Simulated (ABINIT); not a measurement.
# Quasiparticle gap of GaS (P6_3/mmc) in ABINIT

How does a plane-wave GW calculation on GaS (P6_3/mmc) run from the first input to the gap?

Main program and level: ABINIT 10.8.3; PBE and many-body steps on it, plane waves.

**The experiments to reproduce.**

- Gap 3.05 eV: direct gap; 77 K; bulk crystal (earlier work) (quoted in “Vapor-liquid-solid growth of highly-mismatched semiconductor nanowires with high-fidelity van der Waals layer stacking”, 2022, arxiv:2211.03366).

- Gap 2.58 eV: gap from photoconductivity onset (indirect); photoconductivity spectroscopy; 300 K; bulk crystal (layered crystal grown by chemical vapour transport with I2) (“Photoelectric Properties of GaS1−xSex (0 ≤ x ≤ 1) Layered Crystals”, 2024, pmc:11054839).

- Gap 2.52 eV: optical gap from photocurrent edge; photoconductivity spectroscopy; bulk crystal (thick flake, 300-350 nm, on Au electrodes) (“Growth and Liquid-Phase Exfoliation of GaSe1−xSx Crystals”, 2022, pmc:9605154).

## 1. The structure

Symmetry: P6_3/mmc, No. 194, hexagonal system. Conventional cell: a = 3.585 Å, b = 3.585 Å, c = 15.500 Å, α = 90.00°, β = 90.00°, γ = 120.00°. Ga has 3 S at 2.34 Å and 1 Ga at 2.48 Å nearest. Nearest to S lie 3 Ga at 2.34 Å. Farther neighbours and most contacts between anions are not listed.

As a file:

```cif
data_structure
_symmetry_space_group_name_H-M 'P 1'
_symmetry_Int_Tables_number 1
_cell_length_a 3.5850
_cell_length_b 3.5850
_cell_length_c 15.5000
_cell_angle_alpha 90.000
_cell_angle_beta 90.000
_cell_angle_gamma 120.000
_cell_volume 172.52
loop_
_atom_site_label
_atom_site_type_symbol
_atom_site_fract_x
_atom_site_fract_y
_atom_site_fract_z
_atom_site_occupancy
Ga1 Ga 0.33333 0.66667 0.17000 1
Ga2 Ga 0.66667 0.33333 0.67000 1
Ga3 Ga 0.33333 0.66667 0.33000 1
Ga4 Ga 0.66667 0.33333 0.83000 1
S5 S 0.33333 0.66667 0.60000 1
S6 S 0.66667 0.33333 0.10000 1
S7 S 0.33333 0.66667 0.90000 1
S8 S 0.66667 0.33333 0.40000 1
```

The cell and positions come from the Crystallography Open Database and are kept as given unless a step says otherwise.

## 2. Ground state

This step: ABINIT 10.8.3; DFT, PBE, plane waves, norm-conserving pseudopotentials.

The ground-state density comes first.

Contents of run.abi:

```
acell 3*1.0 Angstrom
rprim 
  3.585000000019 -0.000000000004 0.000000000000
  -1.792500000006 3.104701072586 0.000000000000
  0.000000000000 0.000000000000 15.500000000000
ntypat 2
znucl 31 16
natom 8
typat 1 1 1 1 2 2 2 2
xred 
  0.333333333333 0.666666666667 0.170000000000
  0.666666666667 0.333333333333 0.670000000000
  0.333333333333 0.666666666667 0.330000000000
  0.666666666667 0.333333333333 0.830000000000
  0.333333333333 0.666666666667 0.600000000000
  0.666666666667 0.333333333333 0.100000000000
  0.333333333333 0.666666666667 0.900000000000
  0.666666666667 0.333333333333 0.400000000000
pp_dirpath "pseudos"
pseudos "Ga.upf, S.upf"
ecut 45
ngkpt 6 6 2
nshiftk 1
shiftk 0 0 0
kptopt 1
chksymbreak 0
nband 62
occopt 1
tolvrs 1e-10
nstep 60
prtwf 0
optforces 0
optstress 0
indata_prefix "in"
outdata_prefix "out"
tmpdata_prefix "tmp"
```

The run is started by

```bash
> OMP_NUM_THREADS=1 mpirun -n 8 abinit run.abi > log
```

Numbers of over 12 decimals in the logs are rounded to 6 here.

The log of the run:

```text
.Version 10.8.3 of ABINIT. v10.8.2 released Aug 2026.

 Symmetries : space group P6_3/m m c (#194); Bravais hP (primitive hexag.)
================================================================================
 Values of the parameters that define the memory need of the present run
     intxc =       0    ionmov =       0      iscf =       7    lmnmax =       6
     lnmax =       6     mgfft =     180  mpssoang =       3    mqgrid =    8846
     natom =       8  nloc_mem =       1    nspden =       1   nspinor =       1
    nsppol =       1      nsym =      24    n1xccc =    2501    ntypat =       2
    occopt =       1   xclevel =       2
-    mband =          62        mffmem =           1         mkmem =           2
       mpw =       16842          nfft =      364500          nkpt =          14
================================================================================
  Rough estimation (10% accuracy) of disk space for files :
================================================================================

--------------------------------------------------------------------------------
------------- Echo of variables that govern the present computation ------------
--------------------------------------------------------------------------------
 -outvars: echo values of preprocessed input variables --------
            acell      1.8897261259E+00  1.8897261259E+00  1.8897261259E+00 Bohr

      chksymbreak           0
             ecut      4.50000000E+01 Hartree
-          fftalg         312

              ixc     -101130
              kpt      0.00000000E+00  0.00000000E+00  0.00000000E+00
                       1.66666667E-01  0.00000000E+00  0.00000000E+00
                       3.33333333E-01  0.00000000E+00  0.00000000E+00
                       5.00000000E-01  0.00000000E+00  0.00000000E+00
                       1.66666667E-01  1.66666667E-01  0.00000000E+00
                       3.33333333E-01  1.66666667E-01  0.00000000E+00
                       3.33333333E-01  3.33333333E-01  0.00000000E+00
                       0.00000000E+00  0.00000000E+00  5.00000000E-01
                       1.66666667E-01  0.00000000E+00  5.00000000E-01
                       3.33333333E-01  0.00000000E+00  5.00000000E-01
                       5.00000000E-01  0.00000000E+00  5.00000000E-01
[...]
kptrlatt        6    0    0      0    6    0      0    0    2
          kptrlen      4.06480090E+01
P           mkmem           2
            natom           8
            nband          62
            ngfft          45      45     180
             nkpt          14
            nstep          60
             nsym          24
           ntypat           2
              occ      2.000000  2.000000  2.000000  2.000000  2.000000  2.000000
                       2.000000  2.000000  2.000000  2.000000  2.000000  2.000000
                       2.000000  2.000000  2.000000  2.000000  2.000000  2.000000
                       2.000000  2.000000  2.000000  2.000000  2.000000  2.000000
                       2.000000  2.000000  2.000000  2.000000  2.000000  2.000000
                       2.000000  2.000000  2.000000  2.000000  2.000000  2.000000
                       2.000000  2.000000  2.000000  2.000000  2.000000  2.000000
                       2.000000  2.000000  2.000000  2.000000  2.000000  2.000000
                       2.000000  2.000000  2.000000  2.000000  2.000000  2.000000
                       0.000000  0.000000  0.000000  0.000000  0.000000  0.000000
                       0.000000  0.000000
        optforces           0
        optstress           0
            prtwf           0
            rprim      3.5850000000E+00 -4.0000000000E-12  0.0000000000E+00
[...]
spgroup         194

           tolvrs      1.00000000E-10

             xred      3.3333333333E-01  6.6666666667E-01  1.7000000000E-01
[...]
znucl       31.00000   16.00000

================================================================================

 chkinp: Checking input parameters for consistency.

================================================================================
== DATASET  1 ==================================================================
-   mpi_nproc: 8, omp_nthreads: 1 (-1 if OMP is not activated)

--- !DatasetInfo
iteration_state: {dtset: 1, }
dimensions: {natom: 8, nkpt: 14, mband: 62, nsppol: 1, nspinor: 1, nspden: 1, mpw: 16842, }
cutoff_energies: {ecut:  45.0, pawecutdg:  -1.0, }
electrons: {nelect:   1.08000000E+02, charge:   0.00000000E+00, occopt:   1.00000000E+00, tsmear:   1.00000000E-02, }

 Real(R)+Recip(G) space primitive vectors, cartesian coordinates (Bohr,Bohr^-1):
 R(1)=  6.7746682  0.0000000  0.0000000  G(1)=  0.1476087  0.0852219  0.0000000
 R(2)= -3.3873341  5.8670347  0.0000000  G(2)=  0.0000000  0.1704439  0.0000000
 R(3)=  0.0000000  0.0000000 29.2907550  G(3)=  0.0000000  0.0000000  0.0341405
 Unit cell volume ucvol=  1.1642259E+03 bohr^3
 Angles (23,13,12)=  9.00000000E+01  9.00000000E+01  1.20000000E+02 degrees

 getcut: wavevector=  0.0000  0.0000  0.0000  ngfft=  45  45 180
         ecut(hartree)=     45.000   => boxcut(ratio)=   2.03503

--- Pseudopotential description ------------------------------------------------
- Ga Generated using ONCVPSP code by D. R. Hamann
[...]
1.33473027E+04                                ecore*ucvol(ha*bohr**3)
--------------------------------------------------------------------------------

_setup2: Arith. and geom. avg. npw (full set) are   16791.708   16791.699

================================================================================

--- !BeginCycle
iteration_state: {dtset: 1, }
solver: {iscf: 7, nstep: 60, nline: 4, wfoptalg: 0, }
tolerances: {tolvrs: 1.00E-10, }

     iter   Etot(hartree)      deltaE(h)  residm     vres2
 ETOT  1  -1011.1486650660    -1.011E+03 5.013E-01 1.158E+05
 ETOT  2  -1017.4800816365    -6.331E+00 1.008E-01 3.188E+05
 ETOT  3  -1035.1118734888    -1.763E+01 4.539E-02 2.534E+04
 ETOT  4  -1036.3410186770    -1.229E+00 3.137E-02 1.461E+04
 ETOT  5  -1036.8875618508    -5.465E-01 1.828E-02 7.122E+03
 ETOT  6  -1037.2227275442    -3.352E-01 1.188E-02 3.022E+03
 ETOT  7  -1037.3820529679    -1.593E-01 2.062E-03 8.766E+02
 ETOT  8  -1037.4441821045    -6.213E-02 2.346E-03 3.793E+01
 ETOT  9  -1037.4451895656    -1.007E-03 1.900E-03 7.609E+00
 ETOT 10  -1037.4458139757    -6.244E-04 1.150E-03 1.936E-03
 ETOT 11  -1037.4458143996    -4.239E-07 4.901E-04 2.649E-03
 ETOT 12  -1037.4458145831    -1.835E-07 1.581E-04 1.225E-04
 ETOT 13  -1037.4458145933    -1.019E-08 1.427E-04 4.445E-06
 ETOT 14  -1037.4458145935    -2.444E-10 5.630E-05 5.047E-08
 ETOT 15  -1037.4458145936    -4.502E-11 6.774E-05 4.115E-09
 ETOT 16  -1037.4458145935     5.275E-11 4.060E-05 4.876E-11

 At SCF step   16       vres2   =  4.88E-11 < tolvrs=  1.00E-10 =>converged.

--- !ResultsGS
iteration_state: {dtset: 1, }
comment   : Summary of ground state results
lattice_vectors:
- [  6.7746682,  -0.0000000,   0.0000000, ]
- [ -3.3873341,   5.8670347,   0.0000000, ]
- [  0.0000000,   0.0000000,  29.2907550, ]
lattice_lengths: [   6.77467,    6.77467,   29.29075, ]
lattice_angles: [ 90.000,  90.000, 120.000, ] # degrees, (23, 13, 12)
lattice_volume:   1.1642259E+03
convergence: {deltae:  5.275E-11, res2:  4.876E-11, residm:  4.060E-05, diffor:  0.000E+00, }
etotal    :  -1.03744581E+03
entropy   :   0.00000000E+00
fermie    :   1.66354560E-01
cartesian_stress_tensor: null
pressure_GPa: null
xred      :
- [  3.3333E-01,   6.6667E-01,   1.7000E-01, Ga]
- [  6.6667E-01,   3.3333E-01,   6.7000E-01, Ga]
- [  3.3333E-01,   6.6667E-01,   3.3000E-01, Ga]
- [  6.6667E-01,   3.3333E-01,   8.3000E-01, Ga]
- [  3.3333E-01,   6.6667E-01,   6.0000E-01,  S]
- [  6.6667E-01,   3.3333E-01,   1.0000E-01,  S]
- [  3.3333E-01,   6.6667E-01,   9.0000E-01,  S]
- [  6.6667E-01,   3.3333E-01,   4.0000E-01,  S]
cartesian_forces: null
force_length_stats: {min: null, max: null, mean: null, }

 Integrated electronic density in atomic spheres:
 ------------------------------------------------
 Atom  Sphere_radius  Integrated_density
[...]
================================================================================

 ----iterations are completed or convergence reached----

 Mean square residual over all n,k,spin=   17.151E-08; max=  40.602E-06
 reduced coordinates (array xred) for    8 atoms
[...]
0.666666666667      0.333333333333      0.830000000000
       0.333333333333      0.666666666667      0.600000000000
       0.666666666667      0.333333333333      0.100000000000
       0.333333333333      0.666666666667      0.900000000000
       0.666666666667      0.333333333333      0.400000000000
 rms dE/dt=  0.0000E+00; max dE/dt=  0.0000E+00; dE/dt below (all hartree)
    1       0.000000000000      0.000000000000      0.000000000000
    2       0.000000000000      0.000000000000      0.000000000000
    3       0.000000000000      0.000000000000      0.000000000000
    4       0.000000000000      0.000000000000      0.000000000000
    5       0.000000000000      0.000000000000      0.000000000000
    6       0.000000000000      0.000000000000      0.000000000000
    7       0.000000000000      0.000000000000      0.000000000000
    8       0.000000000000      0.000000000000      0.000000000000

 cartesian coordinates (angstrom) at end:
    1      2.33e-12     2.069801     2.635000
    2      1.792500     1.034900    10.385000
    3      2.33e-12     2.069801     5.115000
    4      1.792500     1.034900    12.865000
    5      2.33e-12     2.069801     9.300000
    6      1.792500     1.034900     1.550000
    7      2.33e-12     2.069801    13.950000
    8      1.792500     1.034900     6.200000
 length scales=  1.889726125908  1.889726125908  1.889726125908 bohr
              =  1.000000000000  1.000000000000  1.000000000000 angstroms
 prteigrs : about to open file out_EIG
 Fermi (or HOMO) energy (hartree) =   0.16635   Average Vxc (hartree)=  -0.35156
 Eigenvalues (hartree) for nkpt=  14  k points:
 kpt#   1, nband= 62, wtk=  0.01389, kpt=  0.0000  0.0000  0.0000 (reduced coord)
  -5.11966   -5.11966   -5.11962   -5.11962   -3.30698   -3.30698   -3.30695   -3.30695
  -3.30693   -3.30693   -3.30690   -3.30690   -3.30534   -3.30531   -3.30488   -3.30476
  -0.38444   -0.38441   -0.38000   -0.38000   -0.37999   -0.37999   -0.37816   -0.37816
  -0.37810   -0.37810   -0.37696   -0.37696   -0.37692   -0.37692   -0.37590   -0.37509
  -0.37200   -0.37200   -0.37176   -0.37176   -0.35600   -0.34879   -0.34526   -0.33761
  -0.08884   -0.07202   -0.00446    0.03833    0.10662    0.10662    0.10991    0.10991
   0.11060    0.11060    0.11315    0.11401    0.11401    0.16635    0.22675    0.25253
   0.27084    0.27849    0.33695    0.33695    0.34121    0.34121
 prteigrs : prtvol=0 or 1, do not print more k-points.

--- !EnergyTerms
iteration_state     : {dtset: 1, }
comment             : Components of total free energy in Hartree
kinetic             :  4.96829883217626E+02
hartree             :  5.25214326165818E+02
xc                  : -1.15967059293163E+02
Ewald energy        : -3.98467321363981E+02
psp_core            :  1.14645300816378E+01
local_psp           : -1.32563979736012E+03
non_local_psp       : -2.30880376041328E+02
total_energy        : -1.03744581459351E+03
total_energy_eV     : -2.82303387701805E+04
band_energy         : -1.37053690444809E+02

== END DATASET(S) ==============================================================
================================================================================

 -outvars: echo values of variables after computation  --------
           etotal     -1.0374458146E+03
            nband          62
             nkpt          14
          spgroup         194
 [... the other variables as echoed above ...]

 Calculation completed.
```

Elapsed: 2 min, on 8 MPI ranks of AMD EPYC 9R45, shared host; peak memory 1.5 GiB; 16 min of CPU time.

Numbers from this step:

```
total energy               : -28230.3388 eV
gap                        : 1.582 eV
k of the valence top       : 0, 0, 0
k of the conduction bottom : 0.5, 0, 0
least direct gap           : 1.644 eV
```

The gap is indirect, with the least direct gap 0.06 eV higher.

(Continued in part 2 of 3.)

[Paths, hosts, dates, memory and timing lines, banners, echoed tables and standing remarks are left out of the program output.]

[Logs are printed without paths, hosts, clocks, repeated set-up lines and the standing remarks that a program may print on its own settings, such as how far it seeks lower states.]

[Runs of the session that timed out or met a known fault of the program may be left out.]

[Hosts, paths, dates, database ids (printed as entryN), source tags and the programs' standing remarks are cut or masked in the printed files.]

[G0W0 gaps are taken among the corrected bands and points alone; a level outside them can change the order at an edge.]

[Where the unnamed code stands beside ABINIT at settings called matched, ABINIT's density can come from a denser mesh and the files from another edition; pairs whose starting gaps differed by over 0.03 eV were left out, so agreement reads better than it is.]
